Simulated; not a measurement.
# Preparing AlPO4 (P3_121) as a host crystal, part 2 of 3

Aim: the runs on the perfect crystal AlPO4 (P3_121) that a defect calculation needs first.

Plane-wave PAW DFT, LDA; single point of the host's primitive cell on a dense mesh (the session's first sound run).

So far: Set-up; Primitive cell on a dense mesh; Self-consistent run.

**4. Defect free supercell relaxed from its symmetric sites**

This cell, the one that will hold the defects, is built from the relaxed host. Its coarser k-points can move the atoms a little, so it is relaxed from the symmetric sites, as the reference for the test of stability.

This step: plane-wave PAW DFT, LDA; relaxation of the defect-free supercell from its symmetric sites.

File pristine.symmetric/input.yaml:

```yaml
crystal:
  lattice:
    - [14.6565199487, 8.56e-08, 0.0]
    - [-7.3282600485, 12.6929185639, 0.0]
    - [0.0, 0.0, 10.8476366145]
  atoms:
    - { symbol: Al, position: [0.1538190875, 0.0, 0.3333333333] }
    - { symbol: Al, position: [0.0, 0.1538190875, 0.6666666667] }
    - { symbol: Al, position: [0.1795142458, 0.1795142458, 0.0] }
    - { symbol: P, position: [0.153520982, 0.0, 0.8333333333] }
    - { symbol: P, position: [0.0, 0.153520982, 0.1666666667] }
    - { symbol: P, position: [0.1798123513, 0.1798123513, 0.5] }
    - { symbol: O, position: [0.0887735208, 0.136985227, 0.1197085146] }
    - { symbol: O, position: [0.1963481064, 0.2851216272, 0.4530418479] }
    - { symbol: O, position: [0.0482117061, 0.2445598125, 0.7863751813] }
    - { symbol: O, position: [0.2851216272, 0.1963481064, 0.5469581521] }
    - { symbol: O, position: [0.2445598125, 0.0482117061, 0.2136248187] }
    - { symbol: O, position: [0.136985227, 0.0887735208, 0.8802914854] }
    - { symbol: O, position: [0.1383307033, 0.10035104, 0.3942738334] }
    - { symbol: O, position: [0.2329822934, 0.0379796633, 0.7276071667] }
    - { symbol: O, position: [0.29535367, 0.19500263, 0.0609405] }
    - { symbol: O, position: [0.0379796633, 0.2329822934, 0.2723928333] }
    - { symbol: O, position: [0.19500263, 0.29535367, 0.9390595] }
    - { symbol: O, position: [0.10035104, 0.1383307033, 0.6057261666] }
    - { symbol: Al, position: [0.1538190875, 0.3333333333, 0.3333333333] }
    - { symbol: Al, position: [0.0, 0.4871524208, 0.6666666667] }
    - { symbol: Al, position: [0.1795142458, 0.5128475792, 0.0] }
    - { symbol: P, position: [0.153520982, 0.3333333333, 0.8333333333] }
    - { symbol: P, position: [0.0, 0.4868543154, 0.1666666667] }
    - { symbol: P, position: [0.1798123513, 0.5131456846, 0.5] }
    - { symbol: O, position: [0.0887735208, 0.4703185603, 0.1197085146] }
    - { symbol: O, position: [0.1963481064, 0.6184549605, 0.4530418479] }
    - { symbol: O, position: [0.0482117061, 0.5778931458, 0.7863751813] }
    - { symbol: O, position: [0.2851216272, 0.5296814397, 0.5469581521] }
    - { symbol: O, position: [0.2445598125, 0.3815450395, 0.2136248187] }
    - { symbol: O, position: [0.136985227, 0.4221068542, 0.8802914854] }
[... 126 atom lines left out ...]
    - { symbol: O, position: [0.80499737, 0.7670177066, 0.3942738334] }
    - { symbol: O, position: [0.89964896, 0.70464633, 0.7276071667] }
    - { symbol: O, position: [0.9620203367, 0.8616692967, 0.0609405] }
    - { symbol: O, position: [0.70464633, 0.89964896, 0.2723928333] }
    - { symbol: O, position: [0.8616692967, 0.9620203367, 0.9390595] }
    - { symbol: O, position: [0.7670177066, 0.80499737, 0.6057261666] }
basis:
  ecutwfc: 420
  xc_grid: 2
hamiltonian:
  xc: lda
kpoints:
  mp_grid: { grid: [1, 1, 1] }
scf:
  occupations: { method: fermi_dirac, width: 0.01 }
  max_iter: 80
output:
  forces: true
relax:
  f_tol: 0.01
  max_steps: 60
  escape_saddle: false
checkpoint:
  write: "../pristine.symmetric.run"
  compress: false
  write_wavefunctions: false
  write_every: 100000
```

Run with:

```sh
$ dft run input.yaml --threads 4 --pin off --max-ram 7536MiB --backend cpu --events-out ev --progress --plain --runs-dir out
```

Numbers of over 12 decimals in the logs are rounded to 6 here.

Log:

```text
[... repeated set-up lines and file paths are left out, and long positions are rounded to six places ...]
[...]
Crystal: 162 atoms, lattice volume = 2018.029 Å³
Basis set: ecut = 420 eV, 39535 PW (Γ), exchange–correlation on 200×200×150 points (8 copies of the dense FFT grid, shifted against one another)
Bands: 594, of which v1, the nominal top of the filled ones, is band 432 counted from 1 (431 counted from 0)
Symmetry: 54 space group operations
[...]
k-points: 1
[...]
SCF iter   1: F=—  HF=-93581.984820 eV  |F-HF|=—  |Δ(HF+E_count)|=         —  Δρ=1.33e-2  dr2=3.25e0  ethr=1.77e-3  ⟨swp⟩=6.0  Hψ=2875  notcnv=0  defer=137
[...]
SCF iter   7: F=-93580.990236 eV  HF=-93580.990236 eV  |F-HF|=2.93e-7  |Δ(HF+E_count)|=   1.13e-5  Δρ=7.26e-6  dr2=8.55e-7  ethr=2.89e-10  ⟨swp⟩=5.0  Hψ=2209  notcnv=0
SCF 1 converged in 7 iterations: F = -93580.990236 eV  dr2 = 8.55e-7
[...]
relax step   1: F+E_penalty+E_count = -93580.99023584 eV  Δ(F+E_penalty+E_count) = +0.000e0 eV  max|allowed force component| = 5.617e-4 eV/Å  Δτ_max = 0.0000 Å  (7 SCF iters, dr2 threshold 2.50e-6 eV, accepted)
[...]
iter 1 solved again at ethr=9.86e-11 eV; its pass at ethr=3.10e-3 eV (dr2=8.52e-7 eV) is discarded
[...]
SCF iter   3: F=-93580.990236 eV  HF=-93580.990236 eV  |F-HF|=2.75e-8  |Δ(HF+E_count)|=   1.79e-7  Δρ=1.62e-6  dr2=4.00e-8  ethr=1.16e-11  ⟨swp⟩=3.0  Hψ=1802  notcnv=0
SCF 2 converged in 3 iterations: F = -93580.990236 eV  dr2 = 4.00e-8
relax step   2: F+E_penalty+E_count = -93580.99023591 eV  Δ(F+E_penalty+E_count) = -6.343e-8 eV  max|allowed force component| = 5.337e-4 eV/Å  Δτ_max = 0.0000 Å  (3 SCF iters, accepted)
SCF converged after 3 iterations
Free energy (F): -93580.990236 eV
[...]
Internal energy: -93580.990236 eV  (E = F + TS)
E sigma→0 (E₀):  -93580.990236 eV
Fermi energy:    5.133258 eV
[...]
--- Forces (eV/Å), atoms counted from 1 ---
  atom   1  Al    -0.00029342    -0.00000000    -0.00000000
  atom   2  Al     0.00014671    -0.00025411     0.00000000
  atom   3  Al     0.00014671     0.00025411     0.00000000
  atom   4  P     -0.00044004    -0.00000000    -0.00000000
  atom   5  P      0.00022002    -0.00038109     0.00000000
  atom   6  P      0.00022002     0.00038109     0.00000000
  atom   7  O     -0.00049767     0.00020540     0.00018973
  atom   8  O      0.00007095    -0.00053369     0.00018973
  atom   9  O      0.00042672     0.00032829     0.00018973
  atom  10  O     -0.00049767    -0.00020540    -0.00018973
  atom  11  O      0.00007095     0.00053369    -0.00018973
  atom  12  O      0.00042672    -0.00032829    -0.00018973
  atom  13  O      0.00043541    -0.00019771     0.00009076
  atom  14  O     -0.00004648     0.00047593     0.00009076
  atom  15  O     -0.00038893    -0.00027822     0.00009076
  atom  16  O      0.00043541     0.00019771    -0.00009076
  atom  17  O     -0.00004648    -0.00047593    -0.00009076
  atom  18  O     -0.00038893     0.00027822    -0.00009076
  atom  19  Al    -0.00029342    -0.00000000    -0.00000000
  atom  20  Al     0.00014671    -0.00025411     0.00000000
  atom  21  Al     0.00014671     0.00025411     0.00000000
  atom  22  P     -0.00044004    -0.00000000    -0.00000000
  atom  23  P      0.00022002    -0.00038109     0.00000000
  atom  24  P      0.00022002     0.00038109     0.00000000
  atom  25  O     -0.00049767     0.00020540     0.00018973
  atom  26  O      0.00007095    -0.00053369     0.00018973
  atom  27  O      0.00042672     0.00032829     0.00018973
  atom  28  O     -0.00049767    -0.00020540    -0.00018973
  atom  29  O      0.00007095     0.00053369    -0.00018973
  atom  30  O      0.00042672    -0.00032829    -0.00018973
  atom  31  O      0.00043541    -0.00019771     0.00009076
  atom  32  O     -0.00004648     0.00047593     0.00009076
  atom  33  O     -0.00038893    -0.00027822     0.00009076
  atom  34  O      0.00043541     0.00019771    -0.00009076
  atom  35  O     -0.00004648    -0.00047593    -0.00009076
  atom  36  O     -0.00038893     0.00027822    -0.00009076
  atom  37  Al    -0.00029342    -0.00000000    -0.00000000
  atom  38  Al     0.00014671    -0.00025411     0.00000000
  atom  39  Al     0.00014671     0.00025411     0.00000000
  atom  40  P     -0.00044004    -0.00000000    -0.00000000
[...]
atom 151  O     -0.00049767     0.00020540     0.00018973
  atom 152  O      0.00007095    -0.00053369     0.00018973
  atom 153  O      0.00042672     0.00032829     0.00018973
  atom 154  O     -0.00049767    -0.00020540    -0.00018973
  atom 155  O      0.00007095     0.00053369    -0.00018973
  atom 156  O      0.00042672    -0.00032829    -0.00018973
  atom 157  O      0.00043541    -0.00019771     0.00009076
  atom 158  O     -0.00004648     0.00047593     0.00009076
  atom 159  O     -0.00038893    -0.00027822     0.00009076
  atom 160  O      0.00043541     0.00019771    -0.00009076
  atom 161  O     -0.00004648    -0.00047593    -0.00009076
  atom 162  O     -0.00038893     0.00027822    -0.00009076
  max |Σ_I F_I| component: 9.22e-19 eV/Å
--- Relaxed structure (2 steps of the walk, 2 accepted, 0 SCFs on fresh bases) ---
  F+E_penalty+E_count = -93580.99023591 eV   max|allowed force component| = 5.337e-4 eV/Å
  atoms:
    - { symbol: Al, position: [0.153819, 0, 0.333333] }
    - { symbol: Al, position: [-1.3877787807814457e-17, 0.1538190875, 0.666667] }
    - { symbol: Al, position: [0.179514, 0.179514, 0.0] }
    - { symbol: P, position: [0.153521, 0, 0.833333] }
    - { symbol: P, position: [0.0, 0.153521, 0.166667] }
    - { symbol: P, position: [0.1798123513, 0.1798123513, 0.5] }
    - { symbol: O, position: [0.088774, 0.136985, 0.1197085146] }
    - { symbol: O, position: [0.196348, 0.285122, 0.453042] }
    - { symbol: O, position: [0.048212, 0.2445598125, 0.786375] }
    - { symbol: O, position: [0.2851216272, 0.196348, 0.546958] }
    - { symbol: O, position: [0.2445598125, 0.048212, 0.213625] }
    - { symbol: O, position: [0.136985, 0.088774, 0.8802914854] }
    - { symbol: O, position: [0.1383307033, 0.100351, 0.394274] }
    - { symbol: O, position: [0.232982, 0.037980, 0.7276071667] }
    - { symbol: O, position: [0.29535367, 0.195003, 0.060941] }
    - { symbol: O, position: [0.037980, 0.232982, 0.2723928333] }
    - { symbol: O, position: [0.195003, 0.29535367, 0.939059] }
    - { symbol: O, position: [0.100351, 0.138331, 0.605726] }
    - { symbol: Al, position: [0.1538190875, 0.333333, 0.333333] }
    - { symbol: Al, position: [0.0, 0.487152, 0.666667] }
    - { symbol: Al, position: [0.179514, 0.512848, 0.0] }
    - { symbol: P, position: [0.153521, 0.333333, 0.833333] }
    - { symbol: P, position: [0.0, 0.486854, 0.166667] }
    - { symbol: P, position: [0.1798123513, 0.513146, 0.5] }
    - { symbol: O, position: [0.088774, 0.470319, 0.1197085146] }
    - { symbol: O, position: [0.196348, 0.618455, 0.453042] }
    - { symbol: O, position: [0.048212, 0.577893, 0.786375] }
    - { symbol: O, position: [0.2851216272, 0.5296814397, 0.546958] }
    - { symbol: O, position: [0.2445598125, 0.381545, 0.213625] }
    - { symbol: O, position: [0.136985, 0.422107, 0.8802914854] }
    - { symbol: O, position: [0.1383307033, 0.433684, 0.394274] }
    - { symbol: O, position: [0.232982, 0.371313, 0.7276071667] }
    - { symbol: O, position: [0.295354, 0.528336, 0.060941] }
    - { symbol: O, position: [0.037980, 0.5663156267, 0.2723928333] }
    - { symbol: O, position: [0.195003, 0.628687, 0.939059] }
    - { symbol: O, position: [0.100351, 0.471664, 0.605726] }
    - { symbol: Al, position: [0.153819, 0.666667, 0.333333] }
    - { symbol: Al, position: [0.0, 0.820486, 0.666667] }
    - { symbol: Al, position: [0.179514, 0.846181, 0.0] }
    - { symbol: P, position: [0.153521, 0.666667, 0.833333] }
    - { symbol: P, position: [0.0, 0.8201876487, 0.166667] }
    - { symbol: P, position: [0.179812, 0.846479, 0.5] }
    - { symbol: O, position: [0.088774, 0.803652, 0.1197085146] }
    - { symbol: O, position: [0.196348, 0.951788, 0.453042] }
    - { symbol: O, position: [0.048212, 0.911226, 0.786375] }
    - { symbol: O, position: [0.285122, 0.863015, 0.546958] }
    - { symbol: O, position: [0.2445598125, 0.714878, 0.213625] }
    - { symbol: O, position: [0.136985, 0.755440, 0.8802914854] }
    - { symbol: O, position: [0.138331, 0.767018, 0.394274] }
    - { symbol: O, position: [0.232982, 0.704646, 0.7276071667] }
    - { symbol: O, position: [0.29535367, 0.8616692967, 0.060941] }
    - { symbol: O, position: [0.037980, 0.899649, 0.2723928333] }
    - { symbol: O, position: [0.195003, 0.962020, 0.939059] }
    - { symbol: O, position: [0.100351, 0.804997, 0.605726] }
    - { symbol: Al, position: [0.487152, 0.0, 0.333333] }
    - { symbol: Al, position: [0.333333, 0.153819, 0.666667] }
    - { symbol: Al, position: [0.512848, 0.179514, 0.0] }
    - { symbol: P, position: [0.486854, 0, 0.833333] }
    - { symbol: P, position: [0.333333, 0.153521, 0.166667] }
    - { symbol: P, position: [0.513146, 0.179812, 0.5] }
    - { symbol: O, position: [0.422107, 0.136985, 0.1197085146] }
    - { symbol: O, position: [0.5296814397, 0.2851216272, 0.453042] }
    - { symbol: O, position: [0.381545, 0.244560, 0.786375] }
    - { symbol: O, position: [0.618455, 0.196348, 0.546958] }
[...]
- { symbol: Al, position: [0.487152, 0.333333, 0.333333] }
    - { symbol: Al, position: [0.333333, 0.487152, 0.666667] }
    - { symbol: Al, position: [0.512848, 0.512848, 0.0] }
    - { symbol: P, position: [0.486854, 0.333333, 0.833333] }
    - { symbol: P, position: [0.333333, 0.486854, 0.166667] }
    - { symbol: P, position: [0.513146, 0.513146, 0.5] }
[...]
- { symbol: Al, position: [0.487152, 0.666667, 0.333333] }
    - { symbol: Al, position: [0.333333, 0.820486, 0.666667] }
    - { symbol: Al, position: [0.512848, 0.8461809125, 0.0] }
    - { symbol: P, position: [0.486854, 0.666667, 0.833333] }
    - { symbol: P, position: [0.333333, 0.8201876487, 0.166667] }
    - { symbol: P, position: [0.513146, 0.846479, 0.5] }
[...]
- { symbol: Al, position: [0.820486, 0.0, 0.333333] }
    - { symbol: Al, position: [0.666667, 0.1538190875, 0.666667] }
    - { symbol: Al, position: [0.846181, 0.179514, 0.0] }
    - { symbol: P, position: [0.8201876487, 0, 0.833333] }
    - { symbol: P, position: [0.666667, 0.153521, 0.166667] }
    - { symbol: P, position: [0.846479, 0.179812, 0.5] }
[...]
- { symbol: Al, position: [0.820486, 0.333333, 0.333333] }
    - { symbol: Al, position: [0.666667, 0.487152, 0.666667] }
    - { symbol: Al, position: [0.8461809125, 0.512848, 0.0] }
    - { symbol: P, position: [0.820188, 0.333333, 0.833333] }
    - { symbol: P, position: [0.666667, 0.486854, 0.166667] }
    - { symbol: P, position: [0.846479, 0.513146, 0.5] }
[...]
- { symbol: Al, position: [0.820486, 0.666667, 0.333333] }
    - { symbol: Al, position: [0.666667, 0.820486, 0.666667] }
    - { symbol: Al, position: [0.846181, 0.8461809125, 0.0] }
    - { symbol: P, position: [0.820188, 0.666667, 0.833333] }
    - { symbol: P, position: [0.666667, 0.8201876487, 0.166667] }
    - { symbol: P, position: [0.846479, 0.846479, 0.5] }
    - { symbol: O, position: [0.7554401875, 0.803652, 0.1197085146] }
    - { symbol: O, position: [0.863015, 0.951788, 0.453042] }
    - { symbol: O, position: [0.714878, 0.911226, 0.786375] }
    - { symbol: O, position: [0.951788, 0.863015, 0.546958] }
    - { symbol: O, position: [0.911226, 0.714878, 0.213625] }
    - { symbol: O, position: [0.803652, 0.755440, 0.8802914854] }
    - { symbol: O, position: [0.804997, 0.767018, 0.394274] }
    - { symbol: O, position: [0.899649, 0.70464633, 0.7276071667] }
    - { symbol: O, position: [0.962020, 0.8616692967, 0.060941] }
    - { symbol: O, position: [0.704646, 0.899649, 0.2723928333] }
    - { symbol: O, position: [0.861669, 0.962020, 0.939059] }
    - { symbol: O, position: [0.767018, 0.804997, 0.605726] }
```

It took 26 s on 4 threads of Intel Xeon Platinum 8488C (Sapphire Rapids), shared host; peak memory 3 GiB; 94 s of CPU time.

No atom moved by 0.005 Å in the relaxation.

(Continued in part 3 of 3.)

[Logs are printed without paths, hosts, clocks, repeated set-up lines and the standing remarks that a program may print on its own settings, such as how far it seeks lower states.]

[Hosts, paths, dates, database ids (printed as entryN), source tags and the programs' standing remarks are cut or masked in the printed files.]

[Runs of the host that timed out are not shown.]

[For some hosts the program warned that the k-mesh of the response run may be too coarse for force constants and the static dielectric constant; such warnings are not always shown.]
